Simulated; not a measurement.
# Cost against accuracy in the optics of BiS (model structure), part 2 of 2

How far do the settings move the optical read-outs of BiS (model structure)? The cell was made here by substitution or stacking, whether or not such a phase is known.

DFT, PBE, plane-wave PAW, default files, scalar-relativistic, independent-particle optical response without local fields.

So far. Step 3 (Spectrum): The most distinct maxima of the absorbance of the free sheet, E ∥ x or y lie at 1.10, 3.35, 5.70 and 8.60 eV, the highest at 3.35 eV. Step 5 (Biaxial strain, x -4.0 %, y -4.0 %): The strongest peak goes from 3.33 to 2.86 eV, at about the same cost.

### Step 7. Settings drawn wide

A run with unusual but legal settings.

File input.yaml:

```yaml
crystal:
  lattice:
    - [3.9946976039, -0.0795857477, 0.0]
    - [0.1185929494, 3.9937299045, 0.0]
    - [0.0, 0.0, 18.49]
  atoms:
    - { symbol: Bi, position: [-0.0073671738, -0.0073671738, 0.5943283071], spin: -1.0 }
    - { symbol: Bi, position: [0.4519250838, 0.4519250838, 0.4056716929], spin: 0.5 }
    - { symbol: S, position: [0.9883551868, 0.9883551868, 0.432198063], spin: 0.5 }
    - { symbol: S, position: [0.4562027232, 0.4562027232, 0.567801937], spin: 0.5 }
kpoints:
  mp_grid: { grid: [9, 9, 1] }
scf:
  occupations: { method: fermi_dirac, width: 0.1 }
hamiltonian:
  xc: pbe
  pseudopotentials: { kind: paw }
output:
  optics:
    e_range: [0, 10]
    de: 0.05
    sigma: 0.1
    drude_damping: 0.1
    nscf_kmesh: { grid: [16, 16, 1] }
    bands: { spectra_wanted_up_to: 10 }
basis:
  xc_grid: 3
magnetization:
  spin_polarized: true
```

On the command line:

```console
$ dft run input.yaml --threads 4 --pin off --max-ram 8192MiB --backend cpu --events-out ev --progress --plain --runs-dir out
```

Numbers of over 12 decimals in the logs are rounded to 6 here.

Output:

```text
Engine: dft, x86_64-unknown-linux-gnu
Pseudopotentials: kind: paw
Pseudopotential: Bi, paw, valence charge 15, recommended cutoff 420 eV (normal), Bi.paw
Pseudopotential: S, paw, valence charge 6, recommended cutoff 420 eV (normal), S.paw
Functional definition: PBE
  parameter kappa = 0.804
  parameter beta = 0.066725
  exchange = pbe_x(kappa = kappa, mu = beta*pi^2/3)
  correlation = pbe_c(beta = beta)
Crystal: 4 atoms, lattice volume = 295.159 Å³
Basis set: ecut = 420 eV, 5785 PW (Γ), exchange–correlation on 81×81×375 points (27 copies of the dense FFT grid, shifted against one another)
Bands: 27, of which v1, the nominal top of the filled ones, is band 21 counted from 1 (20 counted from 0)
Symmetry: 2 space group operations
Space group: Cm (ITA 8), of the structure as read, at distance tolerance 6.7e-5 Å
Magnetic group: BNS 8.32 (UNI 39), of the structure as read, at distance tolerance 6.7e-5 Å
k-points: 25 of 81 (time reversal used)
Non-local potential: Bi, projectors of the file, l = 0: 2, l = 1: 2, l = 2: 2, l = 3: 2
Non-local potential: S, projectors of the file, l = 0: 2, l = 1: 2, l = 2: 2
PAW form: soft (Blöchl's): semilocal exchange-correlation on the pseudo side does not see the compensation charge
PAW one-centre angular grid: Bi, 590 points (default); XC on 64 Gauss nodes
PAW one-centre angular grid: S, 110 points (default); XC on 64 Gauss nodes
Initial density: superposition of atomic densities (neutral atoms: chi_scale 0, normalization atom)
Starting moments: Σ|m| = 2.5 μB on 4 of 4 sites
Initial wavefunctions: pseudopotential atomic-orbital guess
Functional: x = pbe(κ = 0.804, μ = 0.219515), c = pbe(β = 0.066725)
SCF iter   1: F=—  HF=-26597.861026 eV  |F-HF|=—  |Δ(HF+E_count)|=         —  Δρ=1.98e-2 (↑1.43e-2 ↓1.98e-2)  dr2=3.10e0  dr2_m=5.32e-1  M=0.055 μB ∫|m|=0.379 μB  β_m=0.30  ethr=3.10e-3  ⟨swp⟩=8.9  Hψ=7293  notcnv=0
preconditioner: auto → LDOS  [metal: Δε(μ)=0.030 eV  Ē_g=9.169 eV  σ=0.100 eV  W_gap=0.07  n_scr=38 (ndim 8)  ℏωp=10.1 eV  f_vac=0.585  D(μ)=1.98/eV (n_scr^D=6)]
spin=Collinear: LDOS preconditioning applied to the charge; magnetization (m = ρ↑ − ρ↓) channel mixes plain (no charge-response kernel on spin).
SCF iter   2: F=—  HF=-26597.476125 eV  |F-HF|=—  |Δ(HF+E_count)|=   3.85e-1  Δρ=1.36e-2 (↑1.01e-2 ↓1.36e-2)  dr2=1.30e0  dr2_m=2.70e-1  M=0.036 μB ∫|m|=0.307 μB  β_m=0.30  ethr=3.10e-3  ⟨swp⟩=2.0  Hψ=1958  notcnv=0
SCF iter   3: F=—  HF=-26597.218585 eV  |F-HF|=—  |Δ(HF+E_count)|=   2.58e-1  Δρ=7.69e-3 (↑7.69e-3 ↓6.98e-3)  dr2=2.67e-2  dr2_m=1.37e-1  M=0.024 μB ∫|m|=0.247 μB  β_m=0.30  ethr=3.09e-3  ⟨swp⟩=3.1  Hψ=2496  notcnv=0
[...]
SCF iter  15: F=—  HF=-26597.284246 eV  |F-HF|=—  |Δ(HF+E_count)|=   1.67e-9  Δρ=1.28e-7 (↑1.21e-7 ↓1.28e-7)  dr2=6.10e-11  dr2_m=3.18e-11  M=0.000 μB ∫|m|=0.000 μB  β_m=0.90  ethr=2.56e-12  ⟨swp⟩=3.0  Hψ=2949  notcnv=0
SCF iter  16: F=-26597.284246 eV  HF=-26597.284246 eV  |F-HF|=0.00e0  |Δ(HF+E_count)|=  2.07e-10  Δρ=3.62e-8 (↑3.62e-8 ↓3.35e-8)  dr2=7.95e-12  dr2_m=2.07e-12  M=0.000 μB ∫|m|=0.000 μB  ethr=1.00e-12  ⟨swp⟩=2.4  Hψ=4549  notcnv=0
SCF 1 converged in 16 iterations: F = -26597.284246 eV  dr2 = 7.95e-12
[...]
WARN: the starting moments were not kept: the SCF closed with an absolute magnetisation of 4.3e-6 μB, where they sum to 2.5 μB in size (4 sites). That is at most 0.1 of that sum. Measured as dr2_m measures the in/out step, that magnetisation stands 9.2e-13 eV from none, at or under the dr2_threshold of 1.0e-11 eV: it is no larger than a step whose dr2_m would equal this threshold. The system may hold no moment; this  [...]
NSCF: frozen V_eff on 73 k-points
WARN: output.optics: on 3 of the rows wanted, those up to 10.000 eV, the energy-loss function is not bounded in the bands left out, and is left empty along some axis. In full: what the bands over the 75 summed would add to eps1, eps2 and the energy-loss function is held between a lower and an upper bound (7 Lanczos steps). eps1, eps2 and their loss function (loss_summed_bands) are given on every row as the summed ban [...]
SCF converged after 16 iterations
Magnetization: 0.0000 μB (21.0000 up, 21.0000 down)
Absolute magnetization: 0.0000 μB (∫|ρ↑−ρ↓|, with the PAW one-centre terms)
Spin contamination: 0.0000 ħ² per cell (⟨S²⟩ above its minimum at these occupations)
Per-site moments (μB) at R_I (Å): [(1.0767518407371411e-7, 1.104451), (8.241139255624226e-7, 1.104451), (-3.706111669759453e-7, 1.104451), (-1.0849035088265222e-7, 1.104451)]
Free energy (F): -26597.284246 eV
Harris-Foulkes:  -26597.284246 eV  (|F-HF|=0.00e0)
Internal energy: -26597.225132 eV  (E = F + TS)
E sigma→0 (E₀):  -26597.254689 eV
Entropy (-TS):   -0.059115 eV (-14.779 meV/atom)
Fermi energy:    0.976209 eV
--- Per-component energies (eV) ---
  E_band       = -576.499482
  E_kinetic    = 813.118658
  E_local      = -17650.123426  (includes V_loc(G=0)·N_el)
  E_nonlocal   = 1179.968839
  E_hartree    = 8061.880816
  E_xc         = -495.560048
  E_vxc        = -461.360628  (∫ρ·V_xc dr)
  E_paw        = -22526.336851  (= ΣΔE_a)
  E_vpaw       = -581.863668  (= ΣTr[D̂ρ^β])
  E_aug_tail   = -0.000868  (compensation charges beyond the density's cutoff)
  E_ewald      = 4019.827750
  E_smearing   = -0.059115  (= −TS)
  E_closure    = 0.000000  (closes the sum)
  Σ components = -26597.284246   (vs F -26597.284246, Δ=0.00e0)
--- Band table (eV; the first three rows and the last of 50) ---
  k-point 0 ↑: bands = [... 17 lower, -2.7386, -2.7260, -0.9886, -0.1145, 2.3512, 3.2428, 4.1849, 4.2176, ... 2 higher]
  k-point 1 ↑: bands = [... 17 lower, -2.6377, -2.4363, -0.9904, -0.1095, 2.2808, 3.1255, 3.5290, 4.0348, ... 2 higher]
  k-point 2 ↑: bands = [... 17 lower, -2.3736, -1.8375, -1.2246, 0.1054, 1.6820, 2.7431, 2.8314, 3.1062, ... 2 higher]
  k-point 24 ↓: bands = [... 17 lower, -4.2252, -2.4506, -2.2528, 1.5062, 1.7658, 3.4416, 3.6812, 3.9272, ... 2 higher]
```

Elapsed: 7.6 min, on 4 threads of AMD EPYC 7R43, shared host; peak memory 3.5 GiB.

The run was cut off at the time limit after its SCF cycle had converged; no result of it is taken.

### Step 8. Coarser mesh, 6×6×1

The spectrum is a sum over the zone, so the mesh is the first thing to converge.

File input.yaml:

```yaml
crystal:
  lattice:
    - [3.9946976039, -0.0795857477, 0.0]
    - [0.1185929494, 3.9937299045, 0.0]
    - [0.0, 0.0, 18.49]
  atoms:
    - { symbol: Bi, position: [-0.0073671738, -0.0073671738, 0.5943283071] }
    - { symbol: Bi, position: [0.4519250838, 0.4519250838, 0.4056716929] }
    - { symbol: S, position: [0.9883551868, 0.9883551868, 0.432198063] }
    - { symbol: S, position: [0.4562027232, 0.4562027232, 0.567801937] }
kpoints:
  mp_grid: { grid: [9, 9, 1] }
scf:
  occupations: { method: fermi_dirac, width: 0.1 }
hamiltonian:
  xc: pbe
  pseudopotentials: { kind: paw }
output:
  optics:
    e_range: [0, 10]
    de: 0.05
    sigma: 0.1
    drude_damping: 0.1
    nscf_kmesh: { grid: [6, 6, 1] }
    bands: { spectra_wanted_up_to: 10 }
```

Output:

```text
[...]
Crystal: 4 atoms, lattice volume = 295.159 Å³
Basis set: ecut = 420 eV, 5785 PW (Γ)
Bands: 26, of which v1, the nominal top of the filled ones, is band 21 counted from 1 (20 counted from 0)
[...]
k-points: 25 of 81
[...]
SCF 1 converged in 10 iterations: F = -26597.284230 eV  dr2 = 2.15e-12
[...]
SCF converged after 10 iterations
Free energy (F): -26597.284230 eV
[...]
Fermi energy:    0.976170 eV
[...]
(head of the table of spectra)
# intraband_term = drude
# n_periodic_directions = 2
[...]
# eps1_interband_at_0_completed(xx yy zz) = 57.969049 58.891976 7.324850
# k_sum = mesh_cells
# eps2_relative_error = 0.0031
# drude_weight_relative_error = 0.0100
# eps1_interband_at_0_relative_error = 0.0138
# f_sum_interband_n_eff(xx yy zz) = 25.528020 25.524205 26.643681
# f_sum_interband_n_eff_momentum_only(xx yy zz) = 22.524373 22.518279 23.569715
# fermi_ev = 0.949793
# fermi_mp_grid = 6 6 1
# fermi_mp_shift = 0 0 0
# occupation_method = fermi_dirac
# smearing_width_ev = 1e-1
# drude_damping_ev = 1e-1
[...]
# drude_plasma_energy_ev(xx yy zz) = 2.454754 2.457453 0.000000
# f_sum_intraband_n_eff(xx yy zz) = 1.289905 1.292743 0.000000
# f_sum_n_eff(xx yy zz) = 26.817925 26.816948 26.643681 of n_electrons = 42.000000
```

Wall time 51 s (4 threads); peak memory 1.4 GiB.

Read-outs, printed or worked out from the files:

* strongest absorbance peak: 3.329 eV
* peak absorbance: 20.62 %
* bands summed: 75
* spectra valid up to: 16.59 eV
* program's estimate of the k-sum error in Im epsilon: 0.31 %
* electrons in the f-sum: 26.82

The absorbance of the free sheet has structure finer than the step of the table below, so its rows give means over 0.5 eV, whole bins alone (the curve runs from 0.3 to 10 eV). Peaks (eV: height): base run 1.10: 16.3, 3.35: 20.5, 5.70: 12.3, 8.60: 11.6; coarser mesh, 6×6×1 1.10: 16.3, 3.35: 20.5, 5.70: 12.3, 8.60: 11.6.

The runs together. The absorbance of the free sheet by photon energy; means over each step:

```csv
photon energy (eV),base run (%),"coarser mesh, 6×6×1 (%)"
1.0,14.3,14.3
1.5,7.44,7.45
2.0,4.30,4.32
2.5,12.8,12.8
3.0,18.8,18.8
3.5,17.7,17.7
4.0,12.0,12.1
4.5,8.72,8.73
5.0,7.70,7.71
5.5,9.46,9.46
6.0,9.14,9.15
6.5,6.59,6.59
7.0,5.89,5.89
7.5,5.49,5.49
8.0,6.57,6.57
8.5,9.55,9.55
9.0,7.96,7.97
9.5,6.89,6.89
```

The strongest peak stays at 3.33 eV, in 37 % of the base run's time.

### Step 9. Cost and result

Missteps, static runs and runs along another axis are left out of this table.

Times are for 4 threads of AMD EPYC 7R43, shared host. Results by setting:

```csv
no.,run,strongest absorbance peak (eV),time,memory (GiB)
1,spectrum,3.329,2.3 min,2.4
2,"biaxial strain, x -4.0 %, y -4.0 %",2.855,1.9 min,2.1
3,"coarser mesh, 6×6×1",3.329,51 s,1.4
```

### Step 10. What came out

```
strongest absorbance peak : 3.33 eV
peak absorbance           : 20.6 %
```

**Reading.** In the base run the highest peak of the absorbance, the carriers’ rise at the lowest energies apart, is 20.6 % of normally incident light, at 3.33 eV (E ∥ x, up to 10 eV). The carriers' damping of 0.1 eV is typed, not computed; it shapes the response at the lowest energies. Spin-orbit coupling is left out of the base run although heavy atoms are present. In the base run the cell is 18.5 Å high, and the in-plane polarisability is (ε − 1) times that height over 4π; a run in another cell uses its own height. The Fermi-Dirac width of 0.1 eV acts as an electron temperature of 1200 K in the carriers' term. Besides steps told in other documents, this task had 2 steps that ran out of time; those not told in a step above aren't shown.

[Logs are printed without paths, hosts, clocks, repeated set-up lines and the standing remarks that a program may print on its own settings, such as how far it seeks lower states.]

[Hosts, paths, dates, database ids (printed as entryN), source tags and the programs' standing remarks are cut or masked in the printed files.]
